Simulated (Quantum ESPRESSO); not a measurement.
# Zr (Zirconium): phonons by level of theory, part 2 of 4

Wanted: the same phonon run on Zr (Zirconium) at several levels.

Quantum ESPRESSO 7.5; DFT LDA, scalar-relativistic, plane waves, PseudoDojo norm-conserving pseudopotentials.

So far. Step 2 (A first look): No gap opens on this mesh, so smearing is kept; the start stands at -6.2 GPa. Step 4 (Ground state): The cell stands at 0 GPa, close enough for phonons.

**5. Zone-centre response**

At q = 0 one unit cell holds all displacements; symmetry groups them into irreducible representations that are solved one by one. With smeared occupations no response to a homogeneous field can be asked.

The input, ph.in:

```
phonons
&INPUTPH
  prefix       = 'x'
  outdir       = './tmp'
  fildyn       = 'g.dyn'
  tr2_ph       = 1.0d-18
  alpha_mix(1) = 0.4
  nmix_ph      = 8
/
0.000000000000 0.000000000000 0.000000000000
```

Command:

```sh
$ OMP_NUM_THREADS=1 mpirun -n 4 ph.x -nk 4 -in ph.in > ph.out
```

Log:

```text
[banners, grids, parts of the stress and lines that vanish by symmetry left out]
[banner, memory and clock lines left out]
Program PHONON v.7.5

     ./tmp/x.save/

     IMPORTANT: XC functional enforced from input :
     Exchange-correlation= PW
                           (   1   4   0   0   0   0   0)
     Any further DFT definition will be discarded
     Please, verify this is what you really want

     G-vector sticks info

     Reading collected, re-writing distributed wavefunctions in ./tmp/

     Number and degeneracy of irreps per q-point
       N         xq(1)         xq(2)         xq(3)   N irreps
       1   0.000000000   0.000000000   0.000000000       4
        1   2   1   2

     Calculation of q =    0.0000000   0.0000000   0.0000000

Possibly too few bands at point    5   0.00000   0.00000  -0.30968

     phonons

     bravais-lattice index     =            4
     lattice parameter (alat)  =       5.9479  a.u.
     unit-cell volume          =     294.2221 (a.u.)^3
     number of atoms/cell      =            2
     number of atomic types    =            1
     kinetic-energy cut-off    =      70.0000  Ry
     charge density cut-off    =     280.0000  Ry
     convergence threshold     =      1.0E-18
     beta                      =       0.4000
     number of iterations used =            8
     Exchange-correlation= PW
                           (   1   4   0   0   0   0   0)

     celldm(1)=    5.94788  celldm(2)=    0.00000  celldm(3)=    1.61458
     celldm(4)=    0.00000  celldm(5)=    0.00000  celldm(6)=    0.00000

     crystal axes: (cart. coord. in units of alat)
               a(1) = (  1.0000  0.0000  0.0000 )
               a(2) = ( -0.5000  0.8660  0.0000 )
               a(3) = (  0.0000  0.0000  1.6146 )

     reciprocal axes: (cart. coord. in units 2 pi/alat)
               b(1) = (  1.0000  0.5774 -0.0000 )
               b(2) = (  0.0000  1.1547  0.0000 )
               b(3) = (  0.0000 -0.0000  0.6194 )

     Atoms inside the unit cell:

     Cartesian axes

     site n.  atom      mass           positions (alat units)
        1  Zr     91.2240   tau(    1) = (   -0.00000    0.57735    0.40364  )
        2  Zr     91.2240   tau(    2) = (    0.50000    0.28868    1.21093  )

     Computing dynamical matrix for
                    q = (   0.0000000   0.0000000   0.0000000 )

     25 Sym.Ops. (with q -> -q+G )

     G cutoff =  250.9125  (  23223 G-vectors)     FFT grid: ( 32, 32, 54)

     number of k points=   135  Marzari-Vanderbilt smearing, width (Ry)=  0.0200

     PseudoPot. # 1 for Zr read from file:
     ./pseudo/Zr.upf
     Pseudo is Norm-conserving + core correction, Zval = 12.0
     Using radial grid of 1584 points,  6 beta functions with:
                l(1) =   0
                l(2) =   0
                l(3) =   1
                l(4) =   1
                l(5) =   2
                l(6) =   2

     Mode symmetry, D_6h(6/mmm) point group:

     Atomic displacements:
     There are    4 irreducible representations

     Representation     1      1 modes -  To be done

     Representation     2      2 modes -  To be done

     Representation     3      1 modes -  To be done

     Representation     4      2 modes -  To be done

     Alpha used in Ewald sum =   2.7000

     Representation #   1 mode #   1

     Self-consistent Calculation
      iter #   1   av.it.:   7.6
      thresh= 1.000E-02 alpha_mix =  0.400 |ddv_scf|^2 =  3.839E-04
      iter #   2   av.it.:   9.4
      thresh= 1.959E-03 alpha_mix =  0.400 |ddv_scf|^2 =  1.507E-04
      iter #   3   av.it.:   8.7
      thresh= 1.228E-03 alpha_mix =  0.400 |ddv_scf|^2 =  5.165E-08
      iter #   4   av.it.:  10.4
      thresh= 2.273E-05 alpha_mix =  0.400 |ddv_scf|^2 =  3.293E-09
      iter #   5   av.it.:  10.1
      thresh= 5.738E-06 alpha_mix =  0.400 |ddv_scf|^2 =  2.182E-10
      iter #   6   av.it.:  10.8
      thresh= 1.477E-06 alpha_mix =  0.400 |ddv_scf|^2 =  1.367E-12
      iter #   7   av.it.:  10.6
      thresh= 1.169E-07 alpha_mix =  0.400 |ddv_scf|^2 =  1.708E-14
      iter #   8   av.it.:  10.7
      thresh= 1.307E-08 alpha_mix =  0.400 |ddv_scf|^2 =  4.611E-16
      iter #   9   av.it.:  11.1
      thresh= 2.147E-09 alpha_mix =  0.400 |ddv_scf|^2 =  6.891E-19

     End of self-consistent calculation

     Convergence has been achieved

     Representation #   2 modes #   2   3

     Self-consistent Calculation
      iter #   1   av.it.:   6.6
      thresh= 1.000E-02 alpha_mix =  0.400 |ddv_scf|^2 =  1.757E-06
      iter #   2   av.it.:  10.6
      thresh= 1.326E-04 alpha_mix =  0.400 |ddv_scf|^2 =  1.531E-07
      iter #   3   av.it.:  10.8
      thresh= 3.912E-05 alpha_mix =  0.400 |ddv_scf|^2 =  2.828E-09
      iter #   4   av.it.:  11.9
      thresh= 5.318E-06 alpha_mix =  0.400 |ddv_scf|^2 =  1.701E-11
      iter #   5   av.it.:  11.4
      thresh= 4.124E-07 alpha_mix =  0.400 |ddv_scf|^2 =  2.774E-12
[...]
End of self-consistent calculation

     Convergence has been achieved

     Representation #   3 mode #   4

     Self-consistent Calculation
[...]
End of self-consistent calculation

     Convergence has been achieved

     Representation #   4 modes #   5   6

     Self-consistent Calculation
[...]
iter #   3   av.it.:  10.5
      thresh= 3.709E-05 alpha_mix =  0.400 |ddv_scf|^2 =  2.937E-09
      iter #   4   av.it.:  11.7
      thresh= 5.420E-06 alpha_mix =  0.400 |ddv_scf|^2 =  1.659E-11
      iter #   5   av.it.:  11.9
      thresh= 4.073E-07 alpha_mix =  0.400 |ddv_scf|^2 =  1.411E-12
      iter #   6   av.it.:  11.2
      thresh= 1.188E-07 alpha_mix =  0.400 |ddv_scf|^2 =  2.349E-13
      iter #   7   av.it.:  11.7
      thresh= 4.846E-08 alpha_mix =  0.400 |ddv_scf|^2 =  1.119E-15
      iter #   8   av.it.:  12.2
      thresh= 3.345E-09 alpha_mix =  0.400 |ddv_scf|^2 =  6.825E-18
      iter #   9   av.it.:  12.1
      thresh= 2.612E-10 alpha_mix =  0.400 |ddv_scf|^2 =  6.929E-19

     End of self-consistent calculation

     Convergence has been achieved

     Number of q in the star =    1
     List of q in the star:
          1   0.000000000   0.000000000   0.000000000

     Diagonalizing the dynamical matrix

     q = (    0.000000000   0.000000000   0.000000000 )

 **************************************************************************
     freq (    1) =       0.026615 [THz] =       0.887792 [cm-1]
     freq (    2) =       0.026615 [THz] =       0.887792 [cm-1]
     freq (    3) =       0.031415 [THz] =       1.047905 [cm-1]
     freq (    4) =       1.900345 [THz] =      63.388698 [cm-1]
     freq (    5) =       1.900345 [THz] =      63.388698 [cm-1]
     freq (    6) =       5.085599 [THz] =     169.637322 [cm-1]
 **************************************************************************

     Mode symmetry, D_6h(6/mmm) point group:

     freq (   1-   2) =          0.9  [cm-1]   --> E_1u            I
     freq (   3-   3) =          1.0  [cm-1]   --> A_2u            I
     freq (   4-   5) =         63.4  [cm-1]   --> E_2g            R
     freq (   6-   6) =        169.6  [cm-1]   --> B_1g
```

Run time: 5.2 min. Hardware: 4 MPI ranks of Arm Neoverse V1, shared host.

This step gave:

```yaml
largest_acoustic_frequency_at_the_zone_centre_before_the_sum_rule: 1.05 cm⁻¹
highest_optical_zone_centre_mode_no_lo_to_term: 169.6 cm⁻¹
lowest_optical_zone_centre_mode: 63.39 cm⁻¹
```

The acoustic modes at Γ come out as far as 1.1 cm⁻¹ from zero, where they should vanish, a small numerical error.

**6. Modes with the sum rule**

A rigid shift of the crystal must cost nothing, but grids and finite bases break this; the acoustic sum rule is imposed before the matrix is diagonalised again.

The input, dynmat.in:

```
&INPUT
  fildyn = 'g.dyn'
  asr    = 'crystal'
  fileig = 'dynmat.eig'
/
```

Command:

```sh
$ dynmat.x -in dynmat.in > dynmat.out
```

Log:

```text
[banner, memory and clock lines left out]
Program DYNMAT v.7.5

     Reading Dynamical Matrix from file g.dyn
     ...Force constants read
     ...epsilon and Z* not read (not found on file)
     Acoustic Sum Rule: || Z*(ASR) - Z*(orig)|| =    0.000000E+00
     Acoustic Sum Rule: ||dyn(ASR) - dyn(orig)||=    1.081726E-05
     A direction for q was not specified:TO-LO splitting will be absent

     Polarizability (A^3 units)
     multiply by 1.000000 for Clausius-Mossotti correction
         0.000000    0.000000    0.000000
         0.000000    0.000000    0.000000
         0.000000    0.000000    0.000000

     IR activities are in (D/A)^2/amu units

# mode   [cm-1]    [THz]      IR
    1      0.00    0.0000    0.0000
    2      0.00    0.0000    0.0000
    3      0.00    0.0000    0.0000
    4     63.39    1.9003    0.0000
    5     63.39    1.9003    0.0000
    6    169.64    5.0856    0.0000
```

Wall time 0.45 s (1 thread).

Unit eigenvectors of the mass-weighted matrix after the sum rule; no LO-TO term. Modes at Γ:

| mode | frequency (cm⁻¹) | symmetry |
| --- | --- | --- |
| 1 | 0.0 | acoustic |
| 2 | 0.0 | acoustic |
| 3 | 0.0 | acoustic |
| 4 | 63.4 | E2g |
| 5 | 63.4 | E2g |
| 6 | 169.6 | B1g |

Displacements in mode 5 (63.4 cm⁻¹), the largest set to 1:
```
Zr1  0.00  1.00  0.00
Zr2  0.00 -1.00  0.00
```

Displacements in mode 6 (169.6 cm⁻¹), the largest set to 1:
```
Zr1  0.00  0.00  1.00
Zr2  0.00  0.00 -1.00
```

The rule moves no optical mode by more than 0.1 cm⁻¹.

**7. Relaxing the cell and atoms, PBE, PseudoDojo NC**

Each level has its own equilibrium cell, and frequencies belong to that cell.

The potential files change with the level, under the same file names as before.

This step: DFT PBE, scalar-relativistic, plane waves, PseudoDojo norm-conserving pseudopotentials (Quantum ESPRESSO 7.5).

The input, relax.in:

```
&CONTROL
  calculation   = 'vc-relax'
  prefix        = 'x'
  outdir        = './tmp'
  pseudo_dir    = './pseudo'
  tprnfor       = .true.
  tstress       = .true.
  forc_conv_thr = 2.0d-05
  etot_conv_thr = 1.0d-07
  nstep         = 40
/
&SYSTEM
  ibrav       = 4
  celldm(1)   = 5.94787789
  celldm(3)   = 1.61457605
  nat         = 2
  ntyp        = 1
  ecutwfc     = 79
  occupations = 'smearing'
  smearing    = 'mv'
  degauss     = 0.02
/
&ELECTRONS
  conv_thr         = 1.0d-11
  mixing_beta      = 0.7
  electron_maxstep = 100
/
&IONS
/
&CELL
  press_conv_thr = 0.2
/
ATOMIC_SPECIES
 Zr     91.2240  Zr.upf
ATOMIC_POSITIONS crystal
 Zr     0.333333333   0.666666667   0.250000000
 Zr     0.666666667   0.333333333   0.750000000
K_POINTS automatic
 15 15 8 0 0 0
```

Command:

```sh
$ OMP_NUM_THREADS=1 mpirun -n 4 pw.x -nk 4 -in relax.in > relax.out
```

Log:

```text
[banners, grids, parts of the stress and lines that vanish by symmetry left out]
[banner, memory and clock lines left out]
Program PWSCF v.7.5

[...]
kinetic-energy cutoff     =      79.0000  Ry
     charge density cutoff     =     316.0000  Ry
     scf convergence threshold =      1.0E-11
[...]
energy convergence thresh.=      1.0E-07
     force convergence thresh. =      2.0E-05
     press convergence thresh. =      2.0E-01
     Exchange-correlation= PBE
                           (   1   4   3   4   0   0   0)
[...]
24 Sym. Ops., with inversion, found (12 have fractional translation)
[...]
number of k points=   135  Marzari-Vanderbilt smearing, width (Ry)=  0.0200
[...]
c_bands:  1 eigenvalues not converged
[...]
End of self-consistent calculation
[...]
the Fermi energy is    15.2047 ev
[...]
number of k points=   135  Marzari-Vanderbilt smearing, width (Ry)=  0.0200
[...]
c_bands:  1 eigenvalues not converged
     c_bands:  1 eigenvalues not converged
     c_bands:  1 eigenvalues not converged
     c_bands:  1 eigenvalues not converged
     c_bands:  1 eigenvalues not converged
     c_bands:  1 eigenvalues not converged
     c_bands:  1 eigenvalues not converged
[...]
End of self-consistent calculation
[...]
the Fermi energy is    14.0180 ev
!    total energy              =    -202.48381303 Ry
[...]
convergence has been achieved in  10 iterations
[...]
atom    1 type  1   force =    -0.00000000    0.00000000    0.00000000
     atom    2 type  1   force =     0.00000000   -0.00000000   -0.00000000
     Total force =     0.000000     Total SCF correction =     0.000000
[...]
total   stress  (Ry/bohr**3)                   (kbar)     P=       -0.03
[...]
XML data file, charge density, pseudopotentials, collected wavefunctions
```

Wall time 4 min (4 MPI ranks); 16 min of CPU time.

Relaxation path:

| step | energy less that of the first step (eV) | largest force (eV/Å) | pressure (GPa) | volume (Å³) |
| --- | --- | --- | --- | --- |
| 1 | 0.0000 | 0.0000 | 7.38 | 43.60 |
| 2 | -0.0546 | 0.0000 | 3.25 | 45.26 |
| 3 | -0.0699 | 0.0000 | 0.22 | 46.67 |
| 4 | -0.0701 | 0.0000 | -0.02 | 46.79 |
| 5 | -0.0704 | 0.0000 | -0.14 | 46.86 |
| 6 | -0.0705 | 0.0000 | -0.12 | 46.86 |
| 7 | -0.0705 | 0.0000 | -0.04 | 46.82 |
| 8 | -0.0705 | 0.0000 | 0.00 | 46.80 |
| 9 | -0.0705 | 0.0000 | 0.00 | 46.80 |
| 10 | -0.0707 | 0.0000 | 0.00 | 46.80 |

| conventional cell, symmetrised | before | after | change |
| --- | --- | --- | --- |
| a (Å) | 3.147 | 3.234 | +2.7 % |
| b (Å) | 3.147 | 3.234 | +2.7 % |
| c (Å) | 5.082 | 5.167 | +1.7 % |
| volume (Å³/atom) | 21.80 | 23.40 | +7.3 % |

Final coordinates:

```
CELL_PARAMETERS angstrom
3.23403 0.00000 0.00000
-1.61702 2.80076 0.00000
0.00000 0.00000 5.16673
ATOMIC_POSITIONS crystal
Zr 0.33333 0.66667 0.25000
Zr 0.66667 0.33333 0.75000
```

Numbers from this step:

* volume per atom: 23.40 Å³
* pressure: -0.002667 GPa

The volume changes by +7.3 % from the cell with which this run began.

**8. Self-consistent run for the response, PBE, PseudoDojo NC**

The input, scf.in:

```
&CONTROL
  calculation = 'scf'
  prefix      = 'x'
  outdir      = './tmp'
  pseudo_dir  = './pseudo'
  tprnfor     = .true.
  tstress     = .true.
/
&SYSTEM
  ibrav       = 4
  celldm(1)   = 6.11143826
  celldm(3)   = 1.5976105
  nat         = 2
  ntyp        = 1
  ecutwfc     = 66.0
  occupations = 'smearing'
  smearing    = 'mv'
  degauss     = 0.02
/
&ELECTRONS
  conv_thr         = 1.0d-12
  mixing_beta      = 0.7
  electron_maxstep = 100
/
ATOMIC_SPECIES
 Zr     91.2240  Zr.upf
ATOMIC_POSITIONS crystal
 Zr     0.333333333   0.666666667   0.250000000
 Zr     0.666666667   0.333333333   0.750000000
K_POINTS automatic
 15 15 8 0 0 0
```

Command:

```sh
$ OMP_NUM_THREADS=1 mpirun -n 4 pw.x -nk 4 -in scf.in > scf.out
```

Log:

```text
[banners, grids, parts of the stress and lines that vanish by symmetry left out]
[banner, memory and clock lines left out]
Program PWSCF v.7.5

[...]
kinetic-energy cutoff     =      66.0000  Ry
     charge density cutoff     =     264.0000  Ry
     scf convergence threshold =      1.0E-12
[...]
Exchange-correlation= PBE
                           (   1   4   3   4   0   0   0)
[...]
24 Sym. Ops., with inversion, found (12 have fractional translation)
[...]
number of k points=   135  Marzari-Vanderbilt smearing, width (Ry)=  0.0200
[...]
End of self-consistent calculation
[...]
the Fermi energy is    14.0180 ev
!    total energy              =    -202.48376101 Ry
[...]
convergence has been achieved in  10 iterations
[...]
atom    1 type  1   force =     0.00000000    0.00000000    0.00000000
     atom    2 type  1   force =     0.00000000    0.00000000    0.00000000
     Total force =     0.000000     Total SCF correction =     0.000000
[...]
total   stress  (Ry/bohr**3)                   (kbar)     P=       -0.15
[...]
XML data file, charge density, pseudopotentials, collected wavefunctions
```

It took 24 s on 4 MPI ranks; 96 s of CPU time.

Numbers from this step:

| Property | Result |
| --- | --- |
| pressure | -0.015 GPa |

**9. Zone-centre response, PBE, PseudoDojo NC**

It starts from a fresh copy of the ground state of step 8.

ph.in is that of step 5.

Command:

```sh
$ OMP_NUM_THREADS=1 mpirun -n 4 ph.x -nk 4 -in ph.in > ph.out
```

Log:

```text
[banners, grids, parts of the stress and lines that vanish by symmetry left out]
[banner, memory and clock lines left out]
Program PHONON v.7.5

[...]
Exchange-correlation= PBE
                           (   1   4   3   4   0   0   0)
[...]
kinetic-energy cut-off    =      66.0000  Ry
     charge density cut-off    =     264.0000  Ry
     convergence threshold     =      1.0E-18
[...]
Exchange-correlation= PBE
                           (   1   4   3   4   0   0   0)
[...]
q = (   0.0000000   0.0000000   0.0000000 )
     25 Sym.Ops. (with q -> -q+G )
     G cutoff =  249.7647  (  22923 G-vectors)     FFT grid: ( 32, 32, 54)
     number of k points=   135  Marzari-Vanderbilt smearing, width (Ry)=  0.0200
[...]
Mode symmetry, D_6h(6/mmm) point group:
[...]
Representation #   1 mode #   1
[...]
End of self-consistent calculation
     Convergence has been achieved
     Representation #   2 modes #   2   3
[...]
End of self-consistent calculation
     Convergence has been achieved
     Representation #   3 mode #   4
[...]
End of self-consistent calculation
     Convergence has been achieved
     Representation #   4 modes #   5   6
[...]
End of self-consistent calculation
     Convergence has been achieved
[...]
q = (    0.000000000   0.000000000   0.000000000 )
[...]
freq (    1) =       0.016361 [THz] =       0.545754 [cm-1]
     freq (    2) =       0.016361 [THz] =       0.545754 [cm-1]
     freq (    3) =       0.017425 [THz] =       0.581245 [cm-1]
     freq (    4) =       2.346213 [THz] =      78.261248 [cm-1]
     freq (    5) =       2.346213 [THz] =      78.261248 [cm-1]
     freq (    6) =       4.558856 [THz] =     152.067074 [cm-1]
[...]
Mode symmetry, D_6h(6/mmm) point group:
     freq (   1-   1) =          0.5  [cm-1]   --> A_2u            I
     freq (   2-   3) =          0.5  [cm-1]   --> E_1u            I
     freq (   4-   5) =         78.3  [cm-1]   --> E_2g            R
     freq (   6-   6) =        152.1  [cm-1]   --> B_1g
```

It took 5.9 min on 4 MPI ranks; 24 min of CPU time.

Numbers from this step:

```yaml
largest_acoustic_frequency_at_the_zone_centre_before_the_sum_rule: 0.58 cm⁻¹
highest_optical_zone_centre_mode_no_lo_to_term: 152.1 cm⁻¹
lowest_optical_zone_centre_mode: 78.26 cm⁻¹
```

The acoustic modes at Γ come out as far as 0.6 cm⁻¹ from zero, where they should vanish, a small numerical error.

**10. Zone-centre analysis, PBE, PseudoDojo NC**

dynmat.in is that of step 6.

Command:

```sh
$ dynmat.x -in dynmat.in > dynmat.out
```

Log:

```text
[banner, memory and clock lines left out]
Program DYNMAT v.7.5

     Reading Dynamical Matrix from file g.dyn
     ...Force constants read
     ...epsilon and Z* not read (not found on file)
     Acoustic Sum Rule: || Z*(ASR) - Z*(orig)|| =    0.000000E+00
     Acoustic Sum Rule: ||dyn(ASR) - dyn(orig)||=    3.730429E-06
     A direction for q was not specified:TO-LO splitting will be absent

     Polarizability (A^3 units)
     multiply by 1.000000 for Clausius-Mossotti correction
         0.000000    0.000000    0.000000
         0.000000    0.000000    0.000000
         0.000000    0.000000    0.000000

     IR activities are in (D/A)^2/amu units

# mode   [cm-1]    [THz]      IR
    1      0.00    0.0000    0.0000
    2      0.00    0.0000    0.0000
    3      0.00    0.0000    0.0000
    4     78.26    2.3462    0.0000
    5     78.26    2.3462    0.0000
    6    152.07    4.5589    0.0000
```

The job ended after 0.45 s (1 thread).

Unit eigenvectors of the mass-weighted matrix after the sum rule; no LO-TO term. Modes at Γ:

| mode | frequency (cm⁻¹) | symmetry |
| --- | --- | --- |
| 1 | 0.0 | acoustic |
| 2 | 0.0 | acoustic |
| 3 | 0.0 | acoustic |
| 4 | 78.3 | E2g |
| 5 | 78.3 | E2g |
| 6 | 152.1 | B1g |

Displacements in mode 4 (78.3 cm⁻¹), the largest set to 1:
```
Zr1 -0.26  1.00  0.00
Zr2  0.26 -1.00  0.00
```

Displacements in mode 6 (152.1 cm⁻¹), the largest set to 1:
```
Zr1  0.00  0.00  1.00
Zr2  0.00  0.00 -1.00
```

With PBE and PseudoDojo NC the highest optical mode lies at 152 cm⁻¹, -10.4 % from the first level, in a cell 7.3 % larger.

(Part 2 of 4 ends here.)

[Host names and launcher messages were left out of these logs when they were recorded.]

[Logs are printed without paths, hosts, clocks, repeated set-up lines and the standing remarks that a program may print on its own settings, such as how far it seeks lower states.]

[Hosts, paths, dates, database ids (printed as entryN), source tags and the programs' standing remarks are cut or masked in the printed files.]
